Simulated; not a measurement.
## SiO2 (P3_121): B_O, q = 0

Wanted: the geometry of B_O at charge 0 in SiO2 (P3_121), and the states that it brings. We take a cell of 72 host atoms with 1 O taken out and 1 B put in.

Calculated with an electronic-structure code; plane-wave PAW DFT, r2SCAN; relaxation and single points of a defect supercell.

## Step 1: Starting point

The cell holds 72 atoms: 24 Si, 47 O and 1 B. Cell: a = 9.842 Å, b = 9.842 Å, c = 10.833 Å, α = 90.0°, β = 90.0°, γ = 120.0°. It derives from SiO2 (space group P3_121). Nearest the centre at fractional (0.293, 0.428, 0.559): B14 at 0.00 Å, Si10 at 1.61 Å, Si30 at 1.62 Å, O16 at 2.62 Å, O34 at 2.62 Å, O9 at 2.62 Å, O35 at 2.64 Å, O4 at 2.65 Å.

Screening for the image-charge correction: ε∞ = (2.49, 2.49, 2.52), ε0 = (4.64, 4.64, 4.86), computed on the host (DFPT, PBEsol, on the r2SCAN cell), and a cell off the functional's own equilibrium shifts the ionic part.

The cell's shortest repeat is 9.8 Å.

The total moment is held at 1 μB.

## Step 2: Geometry, r2SCAN

Each atom starts 0.05 Å or so off its site in a random direction. Forces are taken at one point at (¼, ¼, ¼). The electron count is odd, so at least one spin is unpaired; this run locks the moment at 1 μB.

File q0_M1.relax/input.yaml:

```yaml
crystal:
  lattice:
    - [9.84220413, 0.0, 0.0]
    - [-4.92110207, 8.52359881, 0.0]
    - [0.0, 0.0, 10.83306953]
  atoms:
    - { symbol: Si, position: [0.26551436, 0.26551436, 0.0] }
    - { symbol: Si, position: [0.0, 0.23448564, 0.33333333] }
    - { symbol: Si, position: [0.23448564, 0.0, 0.16666667] }
    - { symbol: O, position: [0.13451903, 0.2066065, 0.39229212] }
    - { symbol: O, position: [0.2933935, 0.42791253, 0.05895878] }
    - { symbol: O, position: [0.07208747, 0.36548097, 0.22562545] }
    - { symbol: O, position: [0.2066065, 0.13451903, 0.10770788] }
    - { symbol: O, position: [0.36548097, 0.07208747, 0.27437455] }
    - { symbol: O, position: [0.42791253, 0.2933935, 0.44104122] }
    - { symbol: Si, position: [0.26551436, 0.26551436, 0.5] }
    - { symbol: Si, position: [0.0, 0.23448564, 0.83333333] }
    - { symbol: Si, position: [0.23448564, 0.0, 0.66666667] }
    - { symbol: O, position: [0.13451903, 0.2066065, 0.89229212] }
    - { symbol: B, position: [0.2933935, 0.42791253, 0.55895878] }
    - { symbol: O, position: [0.07208747, 0.36548097, 0.72562545] }
    - { symbol: O, position: [0.2066065, 0.13451903, 0.60770788] }
    - { symbol: O, position: [0.36548097, 0.07208747, 0.77437455] }
    - { symbol: O, position: [0.42791253, 0.2933935, 0.94104122] }
    - { symbol: Si, position: [0.26551436, 0.76551436, 0.0] }
    - { symbol: Si, position: [0.0, 0.73448564, 0.33333333] }
    - { symbol: Si, position: [0.23448564, 0.5, 0.16666667] }
    - { symbol: O, position: [0.13451903, 0.7066065, 0.39229212] }
    - { symbol: O, position: [0.2933935, 0.92791253, 0.05895878] }
    - { symbol: O, position: [0.07208747, 0.86548097, 0.22562545] }
    - { symbol: O, position: [0.2066065, 0.63451903, 0.10770788] }
    - { symbol: O, position: [0.36548097, 0.57208747, 0.27437455] }
    - { symbol: O, position: [0.42791253, 0.7933935, 0.44104122] }
    - { symbol: Si, position: [0.26551436, 0.76551436, 0.5] }
    - { symbol: Si, position: [0.0, 0.73448564, 0.83333333] }
    - { symbol: Si, position: [0.23448564, 0.5, 0.66666667] }
    - { symbol: O, position: [0.13451903, 0.7066065, 0.89229212] }
    - { symbol: O, position: [0.2933935, 0.92791253, 0.55895878] }
    - { symbol: O, position: [0.07208747, 0.86548097, 0.72562545] }
    - { symbol: O, position: [0.2066065, 0.63451903, 0.60770788] }
    - { symbol: O, position: [0.36548097, 0.57208747, 0.77437455] }
    - { symbol: O, position: [0.42791253, 0.7933935, 0.94104122] }
    - { symbol: Si, position: [0.76551436, 0.26551436, 0.0] }
    - { symbol: Si, position: [0.5, 0.23448564, 0.33333333] }
    - { symbol: Si, position: [0.73448564, 0.0, 0.16666667] }
    - { symbol: O, position: [0.63451903, 0.2066065, 0.39229212] }
    - { symbol: O, position: [0.7933935, 0.42791253, 0.05895878] }
    - { symbol: O, position: [0.57208747, 0.36548097, 0.22562545] }
    - { symbol: O, position: [0.7066065, 0.13451903, 0.10770788] }
    - { symbol: O, position: [0.86548097, 0.07208747, 0.27437455] }
    - { symbol: O, position: [0.92791253, 0.2933935, 0.44104122] }
    - { symbol: Si, position: [0.76551436, 0.26551436, 0.5] }
    - { symbol: Si, position: [0.5, 0.23448564, 0.83333333] }
    - { symbol: Si, position: [0.73448564, 0.0, 0.66666667] }
    - { symbol: O, position: [0.63451903, 0.2066065, 0.89229212] }
    - { symbol: O, position: [0.7933935, 0.42791253, 0.55895878] }
    - { symbol: O, position: [0.57208747, 0.36548097, 0.72562545] }
    - { symbol: O, position: [0.7066065, 0.13451903, 0.60770788] }
    - { symbol: O, position: [0.86548097, 0.07208747, 0.77437455] }
    - { symbol: O, position: [0.92791253, 0.2933935, 0.94104122] }
    - { symbol: Si, position: [0.76551436, 0.76551436, 0.0] }
    - { symbol: Si, position: [0.5, 0.73448564, 0.33333333] }
    - { symbol: Si, position: [0.73448564, 0.5, 0.16666667] }
    - { symbol: O, position: [0.63451903, 0.7066065, 0.39229212] }
    - { symbol: O, position: [0.7933935, 0.92791253, 0.05895878] }
    - { symbol: O, position: [0.57208747, 0.86548097, 0.22562545] }
    - { symbol: O, position: [0.7066065, 0.63451903, 0.10770788] }
    - { symbol: O, position: [0.86548097, 0.57208747, 0.27437455] }
    - { symbol: O, position: [0.92791253, 0.7933935, 0.44104122] }
    - { symbol: Si, position: [0.76551436, 0.76551436, 0.5] }
    - { symbol: Si, position: [0.5, 0.73448564, 0.83333333] }
    - { symbol: Si, position: [0.73448564, 0.5, 0.66666667] }
    - { symbol: O, position: [0.63451903, 0.7066065, 0.89229212] }
    - { symbol: O, position: [0.7933935, 0.92791253, 0.55895878] }
    - { symbol: O, position: [0.57208747, 0.86548097, 0.72562545] }
    - { symbol: O, position: [0.7066065, 0.63451903, 0.60770788] }
    - { symbol: O, position: [0.86548097, 0.57208747, 0.77437455] }
    - { symbol: O, position: [0.92791253, 0.7933935, 0.94104122] }
  host:
    repeats: [2, 2, 2]
    atoms:
      - { symbol: Si, position: [0.53102872, 0.53102872, 0.0] }
      - { symbol: Si, position: [0.0, 0.46897128, 0.66666667] }
      # ... 7 more atoms of the perfect host
basis:
  ecutwfc: 500
  xc_grid: 2
hamiltonian:
  xc: r2scan
  pseudopotentials: { kind: paw, paw: { folder: soft_1 } }
kpoints:
  mp_grid: { grid: [1, 1, 1], shift: [0.25, 0.25, 0.25] }
magnetization:
  spin_polarized: true
  initial_magnetization: 1
  spin_locking: { lock_magnetization: hard }
scf:
  occupations: { method: fixed }
  max_iter: 100
output:
  forces: true
  charged_corrections:
    epsilon: [2.49, 2.49, 2.52]
    static_epsilon: [4.64, 4.64, 4.86]
    defect_position: [0.293394, 0.427913, 0.558959]
relax:
  f_tol: 0.02
  max_steps: 80
  random_displacement: { amplitude: 0.05, seed: 6922 }
checkpoint:
  write: "../q0_M1.relax.run"
  compress: false
  write_wavefunctions: true
  write_every: 100000
```

Command:

```bash
dft run input.yaml --threads 4 --pin off --max-ram 15073MiB --backend cpu --events-out ev --progress --plain --runs-dir out
```

Numbers of over 12 decimals in the logs are rounded to 6 here.

The program printed:

```text
[... repeated set-up lines and file paths are left out, and long positions are rounded to six places ...]
Warning: This run holds its total moment fixed (magnetization.spin_locking.lock_magnetization: hard) and mixes its density by anderson or broyden (scf.mixing.algorithm, typed or taken by auto). [...]
Engine: dft, aarch64-unknown-linux-gnu
Pseudopotentials: kind: paw
Pseudopotential: Si, paw, valence charge 4, recommended cutoff 500 eV (meta_gga), soft_1/Si.paw
Pseudopotential: O, paw, valence charge 6, recommended cutoff 500 eV (meta_gga), soft_1/O.paw
Pseudopotential: B, paw, valence charge 3, recommended cutoff 500 eV (meta_gga), soft_1/B.paw
Functional definition: r2SCAN
  parameter k0 = 0.174
  parameter k1 = 0.065
  parameter a1 = 4.9479
  exchange = r2scan_x(k0 = k0, k1 = k1, a1 = a1)
  correlation = r2scan_c
Crystal: 72 atoms, lattice volume = 908.797 Å³
Basis set: ecut = 500 eV, 23025 PW (Γ), exchange–correlation on 144×144×160 points (8 copies of the dense FFT grid, shifted against one another)
Bands: 263, of which v1, the nominal top of the filled ones, is band 191 counted from 1 (190 counted from 0)
Symmetry: 1 space group operations
k-points: 1
Non-local potential: Si, projectors of the file, l = 0: 2, l = 1: 2, l = 2: 1
Non-local potential: O, projectors of the file, l = 0: 2, l = 1: 2, l = 2: 1
Non-local potential: B, projectors of the file, l = 0: 2, l = 1: 2, l = 2: 1
PAW form: soft (Blöchl's): semilocal exchange-correlation on the pseudo side does not see the compensation charge
PAW frozen core: Si, regenerated for the run's functional (the file was generated under x = pbe(κ = 0.804, μ = 0.219515), c = pbe(β = 0.066725))
PAW frozen core: O, regenerated for the run's functional (the file was generated under x = pbe(κ = 0.804, μ = 0.219515), c = pbe(β = 0.066725))
PAW frozen core: B, regenerated for the run's functional (the file was generated under x = pbe(κ = 0.804, μ = 0.219515), c = pbe(β = 0.066725))
PAW one-centre angular grid: Si, 302 points (default); XC on 160 Gauss nodes
PAW one-centre angular grid: O, 302 points (default); XC on 160 Gauss nodes
PAW one-centre angular grid: B, 302 points (default); XC on 223 of its mesh's 2233 points in the sphere
Initial density: superposition of atomic densities (chi_scale 0.1, normalization cell, long waves kept (reshape's long-wave potential 0.39 eV rms))
Starting moments: Σ|m| = 1 μB on 72 of 72 sites
Initial wavefunctions: pseudopotential atomic-orbital guess
Functional: x = r2scan, c = r2scan; τ floored in thin density (d = 2e-4 eV/Å³)
SCF iter   1: F=—  HF=-42328.077554 eV  |F-HF|=—  |Δ(HF+E_count)|=         —  Δρ=6.48e-2 (↑6.47e-2 ↓6.48e-2)  dr2=1.43e2  dr2_τ=4.02e0  dr2_m=2.04e-1  M=1.000 μB ∫|m|=1.045 μB  β_m=1.20  ethr=3.10e-3  ⟨swp⟩=5.0  Hψ=1724  notcnv=0  defer=140
preconditioner: auto → Resta (q_TF=auto, 2.360 Å⁻¹)  ε∞=2.6  [insulator: Δε(μ)=0.020 eV  Ē_g=19.029 eV  n_scr=212 (ndim 8)  ℏωp=24.0 eV  f_vac=0.002  ε∞_Penn≈2.6]
spin=Collinear: Resta preconditioning applied to the charge; magnetization (m = ρ↑ − ρ↓) channel mixes plain (no charge-response kernel on spin).
SCF iter   2: F=—  HF=-42300.954608 eV  |F-HF|=—  |Δ(HF+E_count)|=    2.71e1  Δρ=3.30e-2 (↑3.26e-2 ↓3.30e-2)  dr2=3.91e1  dr2_τ=4.00e-1  dr2_m=1.70e-2  M=1.000 μB ∫|m|=1.203 μB  β_m=1.20  ethr=3.10e-3  ⟨swp⟩=3.5  Hψ=935  notcnv=0  defer=141  κ⁻¹=1.0e0(r=1)
SCF iter   3: F=—  HF=-42296.960702 eV  |F-HF|=—  |Δ(HF+E_count)|=    3.99e0  Δρ=1.65e-2 (↑1.64e-2 ↓1.65e-2)  dr2=5.46e0  dr2_τ=3.41e-1  dr2_m=1.43e-2  M=1.000 μB ∫|m|=1.398 μB  β_m=1.20  ethr=3.10e-3  ⟨swp⟩=3.5  Hψ=786  notcnv=0  defer=141  κ⁻¹=5.5e-2(r=2)
SCF iter   4: F=—  HF=-42297.796221 eV  |F-HF|=—  |Δ(HF+E_count)|=   8.36e-1  Δρ=1.01e-2 (↑9.74e-3 ↓1.01e-2)  dr2=1.57e0  dr2_τ=3.56e-2  dr2_m=2.73e-3  M=1.000 μB ∫|m|=1.187 μB  β_m=1.20  ethr=1.43e-3  ⟨swp⟩=3.5  Hψ=695  notcnv=0  defer=141  κ⁻¹=1.3e-2(r=3)
SCF iter   5: F=—  HF=-42297.995880 eV  |F-HF|=—  |Δ(HF+E_count)|=   2.00e-1  Δρ=2.72e-3 (↑2.72e-3 ↓2.55e-3)  dr2=1.66e-1  dr2_τ=2.96e-3  dr2_m=1.63e-3  M=1.000 μB ∫|m|=1.124 μB  β_m=1.20  ethr=4.13e-4  ⟨swp⟩=3.5  Hψ=716  notcnv=0  defer=141  κ⁻¹=1.9e-3(r=4)
SCF iter   6: F=—  HF=-42298.048338 eV  |F-HF|=—  |Δ(HF+E_count)|=   5.25e-2  Δρ=1.16e-3 (↑1.16e-3 ↓1.12e-3)  dr2=4.34e-2  dr2_τ=5.65e-4  dr2_m=1.62e-4  M=1.000 μB ∫|m|=1.095 μB  β_m=1.20  ethr=4.36e-5  ⟨swp⟩=3.5  Hψ=761  notcnv=0  defer=141  κ⁻¹=2.7e-4(r=5)
SCF iter   7: F=—  HF=-42298.058007 eV  |F-HF|=—  |Δ(HF+E_count)|=   9.67e-3  Δρ=4.88e-4 (↑4.88e-4 ↓4.85e-4)  dr2=5.84e-3  dr2_τ=9.62e-5  dr2_m=1.34e-4  M=1.000 μB ∫|m|=1.095 μB  β_m=1.20  ethr=1.14e-5  ⟨swp⟩=4.0  Hψ=684  notcnv=0  defer=141  κ⁻¹=4.4e-5(r=6)
SCF iter   8: F=—  HF=-42298.061264 eV  |F-HF|=—  |Δ(HF+E_count)|=   3.26e-3  Δρ=2.68e-4 (↑2.34e-4 ↓2.68e-4)  dr2=1.68e-3  dr2_τ=2.42e-5  dr2_m=1.95e-5  M=1.000 μB ∫|m|=1.088 μB  β_m=1.20  ethr=1.53e-6  ⟨swp⟩=3.0  Hψ=799  notcnv=0  defer=141  κ⁻¹=1.3e-5(r=7)
SCF iter   9: F=—  HF=-42298.062300 eV  |F-HF|=—  |Δ(HF+E_count)|=   1.04e-3  Δρ=1.16e-4 (↑1.16e-4 ↓9.03e-5)  dr2=2.15e-4  dr2_τ=4.31e-6  dr2_m=2.62e-5  M=1.000 μB ∫|m|=1.088 μB  β_m=1.20  ethr=4.42e-7  ⟨swp⟩=3.0  Hψ=676  notcnv=0  defer=141  κ⁻¹=3.9e-6(r=8)
[...]
relax step   5: F+E_penalty+E_count = -42304.06019188 eV  Δ(F+E_penalty+E_count) = -4.323e-2 eV  max|allowed force component| = 5.394e-1 eV/Å  Δτ_max = 0.2000 Å  (11 SCF iters, dr2 threshold 1.27e-5 eV, accepted)
relax step   6: F+E_penalty+E_count = -42304.09003717 eV  Δ(F+E_penalty+E_count) = -2.985e-2 eV  max|allowed force component| = 2.218e-1 eV/Å  Δτ_max = 0.2000 Å  (11 SCF iters, dr2 threshold 9.07e-5 eV, accepted)
relax step   7: F+E_penalty+E_count = -42304.10233419 eV  Δ(F+E_penalty+E_count) = -1.230e-2 eV  max|allowed force component| = 2.145e-1 eV/Å  Δτ_max = 0.2000 Å  (11 SCF iters, dr2 threshold 8.32e-6 eV, accepted)
relax step   8: F+E_penalty+E_count = -42304.11353087 eV  Δ(F+E_penalty+E_count) = -1.120e-2 eV  max|allowed force component| = 3.162e-2 eV/Å  Δτ_max = 0.0774 Å  (11 SCF iters, dr2 threshold 7.78e-6 eV, accepted)
[...]
relax step   9: F+E_penalty+E_count = -42304.11430012 eV  Δ(F+E_penalty+E_count) = -7.693e-4 eV  max|allowed force component| = 1.434e-2 eV/Å  Δτ_max = 0.0100 Å  (10 SCF iters, accepted)
NSCF: frozen V_eff on 1 k-points
the band table was solved once a step of the walk had ended and its energy, with any forces and stress, was formed, with the checks that follow a solve (2840 applications of the Hamiltonian). They found nothing against the state; [...]
iter 1 solved again at ethr=4.43e-12 eV; its pass at ethr=3.10e-3 eV (dr2=1.69e-8 eV) is discarded
SCF iter   1: F=—  HF=-42304.114300 eV  |F-HF|=—  |Δ(HF+E_count)|=         —  Δρ=8.28e-7 (↑7.73e-7 ↓8.28e-7)  dr2=1.69e-8  dr2_τ=3.37e-10  dr2_m=1.68e-10  M=1.000 μB ∫|m|=1.099 μB  β_m=1.20  ethr=4.43e-12  ⟨swp⟩=1.0  Hψ=1464  notcnv=0
SCF iter   2: F=-42304.114300 eV  HF=-42304.114300 eV  |F-HF|=1.04e-8  |Δ(HF+E_count)|=   7.65e-9  Δρ=5.96e-7 (↑5.59e-7 ↓5.96e-7)  dr2=9.57e-9  dr2_τ=1.53e-10  dr2_m=2.11e-11  M=1.000 μB ∫|m|=1.099 μB  ethr=4.43e-12  ⟨swp⟩=3.0  Hψ=918  notcnv=0
SCF 10 converged in 2 iterations: F = -42304.114300 eV  dr2 = 9.57e-9
NSCF: frozen V_eff on 1 k-points
the band table was solved once a step of the walk had ended and its energy, with any forces and stress, was formed, with the checks that follow a solve (1855 applications of the Hamiltonian). They found nothing against the state; [...]
SCF converged after 2 iterations
Stability not checked: this state was not tested for a lower state beside it, because the mixer in use, unlike msr1, does not test its closes by its own steps (another_mixer; see scf.mixing.algorithm and scf.lower_state_search)
Magnetization: 1.0000 μB (191.0000 up, 190.0000 down)
Absolute magnetization: 1.1003 μB (∫|ρ↑−ρ↓|, with the PAW one-centre terms)
Spin contamination: 0.0060 ħ² per cell (⟨S²⟩ above its minimum at these occupations)
Per-site moments (μB) at R_I (Å): [(4.000004961286576e-6, 0.665839), (2.056999160009493e-5, 0.663808), (8.492145477401176e-7, 0.662619), [... 69 left out ...]
Free energy (F): -42304.114300 eV
Harris-Foulkes:  -42304.114300 eV  (|F-HF|=1.04e-8)
Internal energy: -42304.114300 eV  (E = F + TS)
E sigma→0 (E₀):  -42304.114300 eV
Fermi energy:    4.719271 (↑ 4.719271, ↓ 3.252823) eV
--- Per-component energies (eV) ---
  E_band       = -1887.449813
  E_kinetic    = 9274.124007
  E_local      = -23204.894779  (includes V_loc(G=0)·N_el)
  E_nonlocal   = 2950.760471
  E_hartree    = 8547.680453
  E_xc         = -4681.497976
  E_vxc        = -6159.925430  (∫ρ·V_xc dr)
  E_paw        = -20318.336540  (= ΣΔE_a)
  E_vpaw       = -2226.617657  (= ΣTr[D̂ρ^β])
  E_aug_tail   = 0.013276  (compensation charges beyond the density's cutoff)
  E_vtau       = 383.729391  (kinetic-family band-sum trace: ∫τ·v_τ [+ j·A + Jᵃ·Aᵃ] dr)
  E_ewald      = -14868.609143
  E_core_change = -3.354069  (= ΣΔE_core)
  E_smearing   = -0.000000  (= −TS)
  E_closure    = 0.000000  (closes the sum)
  Σ components = -42304.114300   (vs F -42304.114300, Δ=0.00e0)
--- Forces (eV/Å), atoms counted from 1 ---
  atom   1  Si    -0.00194253     0.00134630     0.00183935
  atom   2  Si    -0.00398846    -0.00369218     0.00134535
  [... 1 atom left out ...]
  atom   4  O     -0.00203465     0.00168793     0.00208921
  [... 4 atoms left out ...]
  atom   9  O      0.00317593    -0.00543167    -0.00171700
  atom  10  Si     0.00885121     0.00175514     0.00340504
  [... 3 atoms left out ...]
  atom  14  B     -0.01100172     0.01439734    -0.00193631
  atom  15  O     -0.00232375     0.00027099     0.00018465
  atom  16  O     -0.00031840    -0.00964052    -0.00009156
  [... 9 atoms left out ...]
  atom  26  O     -0.00280162    -0.00148036    -0.00230827
  [... 3 atoms left out ...]
  atom  30  Si     0.00616537    -0.00229873    -0.00662483
  [... 3 atoms left out ...]
  atom  34  O     -0.00465756     0.00311889     0.00286616
  atom  35  O     -0.00219562    -0.00268052     0.00051687
  [... 37 atoms left out ...]
  max |Σ_I F_I| component: 2.89e-3 eV/Å
--- Band table (eV) ---
  k-point 0 ↑: bands = ["-18.1476", "-18.0079", "-17.9785", "-17.9233", [... 255 left out ...] "14.8982", "14.9456", "14.9840", "15.0465"]
  k-point 0 ↓: bands = ["-18.1457", "-18.0066", "-17.9750", "-17.9223", [... 255 left out ...] "14.9110", "14.9613", "15.0134", "15.0600"]
--- Relaxed structure (9 steps of the walk, 9 accepted, 0 SCFs on fresh bases) ---
  F+E_penalty+E_count = -42304.11430012 eV   max|allowed force component| = 1.434e-2 eV/Å
  atoms:
    - { symbol: Si, position: [0.270576, 0.274020, -0.000294] }
    - { symbol: Si, position: [0.004252, 0.231160, 0.330389] }
    [... 1 atom left out ...]
    - { symbol: O, position: [0.140076, 0.198410, 0.380373] }
    [... 4 atoms left out ...]
    - { symbol: O, position: [0.426099, 0.252036, 0.440873] }
    - { symbol: Si, position: [0.271086, 0.251984, 0.489714] }
    [... 3 atoms left out ...]
    - { symbol: B, position: [0.325671, 0.457635, 0.549402] }
    - { symbol: O, position: [0.064880, 0.377226, 0.732131] }
    - { symbol: O, position: [0.198724, 0.130638, 0.605934] }
    [... 9 atoms left out ...]
    - { symbol: O, position: [0.360664, 0.574001, 0.279087] }
    [... 3 atoms left out ...]
    - { symbol: Si, position: [0.228091, 0.518194, 0.676142] }
    [... 3 atoms left out ...]
    - { symbol: O, position: [0.192964, 0.648835, 0.615880] }
    - { symbol: O, position: [0.353174, 0.583095, 0.789611] }
    [... 37 atoms left out ...]
```

The job ended after 8.4 min (4 threads of Arm Neoverse V1, shared host; peak memory 3.6 GiB).

Relaxation path:

```csv
step,energy less that of the first step (eV),largest force component (eV/Å)
1,0.0000,9.1016
2,-3.7255,4.1027
3,-5.9226,0.8061
4,-5.9541,0.4501
5,-5.9973,0.5394
6,-6.0272,0.2218
7,-6.0395,0.2145
8,-6.0507,0.0316
9,-6.0514,0.0143
```

The atoms that moved most (Å, from the sites as typed, ahead of the random displacement, the mean shift of all atoms taken out):

```
atom      dx      dy      dz  length
  O9   0.183  -0.358   0.001   0.402
 B14   0.169   0.248  -0.100   0.316
  O8   0.185  -0.072  -0.183   0.270
 O35  -0.178   0.088   0.168   0.260
 O34  -0.207   0.117   0.092   0.255
Si30  -0.155   0.150   0.106   0.240
 O40   0.196  -0.058  -0.117   0.235
Si38   0.164  -0.125  -0.071   0.218
```

The largest force component ends at 0.0143 eV/Å, within the tolerance of 0.02 eV/Å. The energy fell by 6.05 eV, counted from the randomly displaced start.

Neighbours of B14 at the end:

```
atom  distance (Å)
Si10         1.928
Si30         1.933
 O35         2.835
 O34         2.868
 O16         2.876
  O9         2.908
  O4         2.922
 O15         3.017
```

[end of part 1 of 2]

[Logs are printed without paths, hosts, clocks, repeated set-up lines and the standing remarks that a program may print on its own settings, such as how far it seeks lower states.]

[Hosts, paths, dates, database ids (printed as entryN), source tags and the programs' standing remarks are cut or masked in the printed files.]

[A defect's name tells the site on which it was built; relaxed atoms can leave that site.]

[For some hosts the program warned that the k-mesh of the response run may be too coarse for force constants and the static dielectric constant; such warnings are not shown here.]
